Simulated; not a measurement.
## GaN (F-43m): a many-body input that goes wrong, and its mend

A first try at the G0W0 gap of GaN (F-43m), what the program said, and an input that works.

Program: an electronic-structure code. Level of theory: G0W0 on PBE, plane waves, PAW; PAW set soft_1. Results are calculated unless marked as measured.

## Step 1: The structure

It takes space group F-43m (No. 216, cubic). The conventional cell has a = 4.507 Å, b = 4.507 Å, c = 4.507 Å, α = 90.00°, β = 90.00°, γ = 90.00°. Nearest to Ga lie 4 N at 1.95 Å. Nearest to N lie 4 Ga at 1.95 Å. Farther neighbours and most contacts between anions are not listed.

As a file:

```cif
data_structure
_symmetry_space_group_name_H-M 'F-43m'
_symmetry_Int_Tables_number 216
_cell_length_a 4.5070
_cell_length_b 4.5070
_cell_length_c 4.5070
_cell_angle_alpha 90.000
_cell_angle_beta 90.000
_cell_angle_gamma 90.000
_cell_volume 91.55
loop_
_atom_site_label
_atom_site_type_symbol
_atom_site_symmetry_multiplicity
_atom_site_Wyckoff_symbol
_atom_site_fract_x
_atom_site_fract_y
_atom_site_fract_z
_atom_site_occupancy
Ga1 Ga 4 a 0.00000 0.00000 0.00000 1
N1 N 4 c 0.25000 0.25000 0.25000 1
```

The cell and positions are those that the Materials Project relaxed with its own functionals (PBE, PBE+U or r2SCAN), kept fixed. This is not the form that GaN usually takes at ambient conditions.

## Step 2: First try

The input, input.yaml:

```yaml
crystal:
  lattice:
    - [0.0, 2.2535006075, 2.2535006075]
    - [2.2535006075, 0.0, 2.2535006075]
    - [2.2535006075, 2.2535006075, 0.0]
  atoms:
    - { symbol: Ga, position: [0.0, 0.0, 0.0] }
    - { symbol: "N", position: [0.75, 0.75, 0.75] }
kpoints:
  mp_grid: { grid: [6, 6, 6] }
hamiltonian:
  xc: pbe
  pseudopotentials: { kind: paw, paw: { folder: soft_1 } }
scf:
  occupations: { method: fermi_dirac, width: 2.0 }
gw:
  n_empty_bands: 24
  ecut_chi: 60
  qp_bands: [v2, c2]
  qp_kpoints: band_edges
  screening: { model: contour_deformation }
```

Command:

```
dft run input.yaml --threads 3 --pin off --max-ram 92160MiB --backend cuda --events-out ev --progress --plain --runs-dir out --devices 1 --max-vram 13GiB
```

Numbers of over 12 decimals in the logs are rounded to 6 here.

Output:

```text
band count auto-derived: 22 (N_el = 18.0; filled up to band 9; 13 by the electrons, moments and atoms)
GPUs: using 1 of 1 available (devices: 1).
Engine: dft, x86_64-unknown-linux-gnu
Pseudopotentials: kind: paw
Pseudopotential: Ga, paw, valence charge 13, recommended cutoff 420 eV (normal), soft_1/Ga.paw
Pseudopotential: N, paw, valence charge 5, recommended cutoff 420 eV (normal), soft_1/N.paw
Functional definition: PBE
  parameter kappa = 0.804
  parameter beta = 0.066725
  exchange = pbe_x(kappa = kappa, mu = beta*pi^2/3)
  correlation = pbe_c(beta = beta)
device memory: the entry about to start is reckoned to put 0.5 GiB on a device that reports 38.4 GiB free (of which the cap on the GPU budget leaves the run 13.0 GiB)
GPU FFT provider: cuFFT
GPU libraries: cuBLAS 13.8.2, cuFFT 12.4.0, cuSOLVER 12.3.4
Crystal: 2 atoms, lattice volume = 22.888 Å³
Basis set: ecut = 420 eV, 459 PW (Γ)
Bands: 22, of which v1, the nominal top of the filled ones, is band 9 counted from 1 (8 counted from 0)
Symmetry: 24 space group operations
Space group: F-43m (ITA 216), of the structure as read, at distance tolerance 2.8e-5 Å
k-points: 16 of 216 (time reversal used)
Non-local potential: Ga, projectors of the file, l = 0: 2, l = 1: 2, l = 2: 3, l = 3: 1
Non-local potential: N, projectors of the file, l = 0: 2, l = 1: 2, l = 2: 1
PAW form: soft (Blöchl's): semilocal exchange-correlation on the pseudo side does not see the compensation charge
PAW one-centre angular grid: Ga, 590 points (default); XC on 64 Gauss nodes
PAW one-centre angular grid: N, 110 points (default); XC on 64 Gauss nodes
Initial density: superposition of atomic densities (chi_scale 0.1, normalization cell, long waves kept (reshape's long-wave potential 0.00 eV rms))
Initial wavefunctions: pseudopotential atomic-orbital guess
GPU buffer pool allocated for 13824 grid points (all kernels)
GPU transforms: local potential and band sums: pruned to the plane-wave sphere, on 24×24×24
Functional: x = pbe(κ = 0.804, μ = 0.219515), c = pbe(β = 0.066725)
SCF iter   1: F=—  HF=-4170.570312 eV  |F-HF|=—  |Δ(HF+E_count)|=         —  Δρ=9.02e-2  dr2=1.46e0  ethr=3.10e-3  ⟨swp⟩=3.5  Hψ=1357  notcnv=0
preconditioner: auto → none  [metal: Δε(μ)=1.429 eV  Ē_g=30.405 eV  σ=2.000 eV  W_gap=0.17  n_scr=8 (ndim 8)  ℏωp=32.9 eV  f_vac=0.000  D(μ)=0.41/eV (n_scr^D=0)  sad-step TF]
SCF iter   2: F=—  HF=-4170.363711 eV  |F-HF|=—  |Δ(HF+E_count)|=   2.07e-1  Δρ=5.55e-2  dr2=6.87e-1  ethr=3.10e-3  ⟨swp⟩=1.0  Hψ=480  notcnv=0
SCF iter   3: F=—  HF=-4170.181632 eV  |F-HF|=—  |Δ(HF+E_count)|=   1.82e-1  Δρ=6.70e-3  dr2=8.50e-3  ethr=3.10e-3  ⟨swp⟩=1.2  Hψ=357  notcnv=0
SCF iter   4: F=—  HF=-4170.175645 eV  |F-HF|=—  |Δ(HF+E_count)|=   5.99e-3  Δρ=7.87e-3  dr2=7.03e-3  ethr=4.72e-5  ⟨swp⟩=2.0  Hψ=623  notcnv=0
SCF iter   5: F=—  HF=-4170.173074 eV  |F-HF|=—  |Δ(HF+E_count)|=   2.57e-3  Δρ=2.62e-3  dr2=7.36e-4  ethr=3.91e-5  ⟨swp⟩=2.1  Hψ=430  notcnv=0
SCF iter   6: F=—  HF=-4170.172766 eV  |F-HF|=—  |Δ(HF+E_count)|=   3.08e-4  Δρ=5.22e-4  dr2=3.15e-5  ethr=4.09e-6  ⟨swp⟩=2.0  Hψ=436  notcnv=0
SCF iter   7: F=—  HF=-4170.172755 eV  |F-HF|=—  |Δ(HF+E_count)|=   1.12e-5  Δρ=4.90e-5  dr2=2.92e-7  ethr=1.75e-7  ⟨swp⟩=2.2  Hψ=485  notcnv=0
SCF iter   8: F=-4170.172755 eV  HF=-4170.172755 eV  |F-HF|=4.49e-10  |Δ(HF+E_count)|=   4.72e-8  Δρ=2.58e-6  dr2=6.26e-10  ethr=5.56e-10  ⟨swp⟩=4.7  Hψ=1361  notcnv=0
SCF 1 converged in 8 iterations: F = -4170.172755 eV  dr2 = 6.26e-10
[...]
device memory: the entry about to start is reckoned to put 0.6 GiB on a device that reports 38.3 GiB free (of which the cap on the GPU budget leaves the run 13.0 GiB)
NSCF: frozen V_eff on 16 k-points, pencils in batches of 32, up to order 88
[...]
device memory: the entry about to start is reckoned to put 0.9 GiB on a device that reports 38.3 GiB free (of which the cap on the GPU budget leaves the run 13.0 GiB)
NSCF: frozen V_eff on 16 k-points
SCF converged after 8 iterations
Free energy (F): -4170.172755 eV
Harris-Foulkes:  -4170.172755 eV  (|F-HF|=4.49e-10)
Internal energy: -4163.598530 eV  (E = F + TS)
E sigma→0 (E₀):  -4166.885642 eV
Entropy (-TS):   -6.574225 eV (-3287.112 meV/atom)
Fermi energy:    11.510498 eV
--- Per-component energies (eV) ---
  E_band       = -4.968886
  E_kinetic    = 243.184923
  E_local      = -1409.541595  (includes V_loc(G=0)·N_el)
  E_nonlocal   = -54.678963
  E_hartree    = 889.531597
  E_xc         = -122.452123
  E_vxc        = -131.045086  (∫ρ·V_xc dr)
  E_paw        = -2122.208204  (= ΣΔE_a)
  E_vpaw       = -431.952765  (= ΣTr[D̂ρ^β])
  E_aug_tail   = 0.000790  (compensation charges beyond the density's cutoff)
  E_ewald      = -1587.434954
  E_smearing   = -6.574225  (= −TS)
  E_closure    = 0.000000  (closes the sum)
  Σ components = -4170.172755   (vs F -4170.172755, Δ=0.00e0)
--- Band table (eV; the first three rows and the last of 16) ---
  k-point 0: bands = [... 5 lower, -3.6132, 9.2199, 9.2199, 9.2199, 11.1049, 19.8891, 19.8891, 19.8891, ... 9 higher]
  k-point 1: bands = [... 5 lower, -3.6147, 7.0298, 8.9604, 8.9604, 12.6796, 18.7695, 20.2352, 20.2352, ... 9 higher]
  k-point 2: bands = [... 5 lower, -3.1879, 4.0303, 8.4969, 8.4969, 13.8906, 18.0062, 20.2044, 20.2044, ... 9 higher]
  k-point 15: bands = [... 5 lower, -1.8644, 3.5853, 5.9179, 5.9315, 14.7524, 17.3131, 20.6543, 20.8474, ... 9 higher]
```

It took 6.7 s on 1 × NVIDIA H100 80GB HBM3 (shared by 6 runs) with 3 threads of AMD EPYC 7R13 (Zen 3), shared host; peak memory 0.9 GiB.

Reading the cycles: dr2 is the Hartree energy of the density residual (eV), the measure of convergence; HF is the Harris–Foulkes estimate of the energy, which meets the free energy F at convergence.

**Diagnosis.**

The self-consistent loop converged; the step after it was not made.

The fault: smeared occupations of electronvolts. A wide smearing fills conduction states and empties valence ones, so the start is no longer the insulator.

## Step 3: A better input

Now the one-shot GW correction: screening in the RPA, then the self-energy of the levels asked for. This step takes PAW set soft_1 files.

input.yaml, as its differences from that of step 2:

```diff
@@ -14,6 +14,6 @@
 scf:
-  occupations: { method: fermi_dirac, width: 2.0 }
+  occupations: { method: fixed }
 gw:
-  n_empty_bands: 24
-  ecut_chi: 60
+  n_empty_bands: 18
+  ecut_chi: 50
   qp_bands: [v2, c2]
```

Output:

```text
GPUs: using 1 of 1 available (devices: 1).
[...]
GPU FFT provider: cuFFT
GPU libraries: cuBLAS 13.8.2, cuFFT 12.4.0, cuSOLVER 12.3.4
Crystal: 2 atoms, lattice volume = 22.888 Å³
Basis set: ecut = 420 eV, 459 PW (Γ)
Bands: 13, of which v1, the nominal top of the filled ones, is band 9 counted from 1 (8 counted from 0)
Symmetry: 24 space group operations
[...]
k-points: 16 of 216 (time reversal used)
[...]
GPU buffer pool allocated for 13824 grid points (all kernels)
[...]
SCF iter   1: F=—  HF=-4168.580142 eV  |F-HF|=—  |Δ(HF+E_count)|=         —  Δρ=1.12e-1  dr2=2.52e0  ethr=3.10e-3  ⟨swp⟩=4.0  Hψ=971  notcnv=0  defer=23
[...]
SCF iter   7: F=-4167.898508 eV  HF=-4167.898508 eV  |F-HF|=3.90e-8  |Δ(HF+E_count)|=   1.10e-6  Δρ=2.73e-5  dr2=7.23e-8  ethr=5.56e-10  ⟨swp⟩=3.8  Hψ=912  notcnv=0
SCF 1 converged in 7 iterations: F = -4167.898508 eV  dr2 = 7.23e-8
[...]
1    10     12.9712   -11.7743    -3.4349   -16.2814  0.7957    14.0731    14.0435  root
     1    11     18.9074    -8.2737    -4.7465   -14.2986  0.7878    20.2469    20.1858  root
[...]
2    11     18.2822    -8.9725    -4.9983   -15.2928  0.7662    19.6761    19.6041  root ?
[...]
3    11     18.3668    -8.9808    -5.2580   -15.5284  0.7456    19.7213    19.6563  root ?
[...]
8    11     18.3090    -9.2084    -4.6759   -15.1925  0.7858    19.6829    19.6172  root ?
[...]
9    11     16.6160   -10.1652    -4.4011   -15.9556  0.7977    18.0849    18.0053  root ?
[...]
12    11     16.3074    -9.8784    -4.2471   -15.3649  0.8051    17.5982    17.5467  root
    14     8      5.9304   -21.2116     4.2580   -16.4901  0.7425     5.4605     5.4669  root
    14     9      7.2735   -21.4482     3.9667   -17.1657  0.7584     6.9554     6.9576  root
    14    10     16.1655    -9.3431    -4.1805   -14.4192  0.7888    17.0829    17.0611  root
    14    11     17.1580   -10.6567    -4.7813   -16.9566  0.7755    18.8116    18.6767  root ?
[key lines of the parts left out:]
SCF converged after 7 iterations
Free energy (F): -4167.898508 eV
Fermi energy:    9.643192 eV
```

Run time: 9 s. Hardware: 1 × NVIDIA H100 80GB HBM3 (shared by 6 runs) with 3 threads; peak memory 0.97 GiB; 10 s of CPU time.

This step gave:

```
bands summed                                 : 27
RPA ε∞ on this mesh (eigenvalues)            : 6.805, 6.805, 6.805
plane waves in the screening matrix          : 15
q-points in the mesh                         : 216
G0W0 gap on the mesh                         : 2.592 eV
k of the valence top                         : 0, 0, 0
k of the conduction bottom                   : 0, 0, 0
starting gap on the mesh                     : 1.717 eV
Z at the valence top                         : 0.7720
Z at the conduction bottom                   : 0.8058
least direct G0W0 gap on the computed points : 2.592 eV
```

The gap on the mesh goes from 1.72 eV to 2.59 eV, a correction of +0.88 eV. Between the two edge states, bare exchange in place of the xc potential would open the gap by 7.87 eV, and correlation takes back 6.99 eV.

## Step 4: Summary of results

- first try: the many-body step was refused after 6.7 s
- better run: G0W0 gap on the mesh 2.59 eV (6×6×6 mesh, 18 empty bands, screening to 50 eV, PAW set soft_1 files)

In words: The second run differs in: empty bands, screening cutoff (eV) and smearing (eV). Bands and cutoff are finite, so the gap is not at the basis limit. The miss can reach some tenths of an eV and take either sign; the mesh is an error of its own. The many-body steps are scalar-relativistic: spin-orbit coupling is not in them.

[Paths, hosts, dates, memory and timing lines, banners, echoed tables and standing remarks are left out of the program output.]

[Logs are printed without paths, hosts, clocks, repeated set-up lines and the standing remarks that a program may print on its own settings, such as how far it seeks lower states.]

[Runs of the session that timed out or met a known fault of the program may be left out.]

[Cells called generated may have been cut or substituted from an entry of the Crystallography Open Database or the Materials Project.]

[Hosts, paths, dates, database ids (printed as entryN), source tags and the programs' standing remarks are cut or masked in the printed files.]
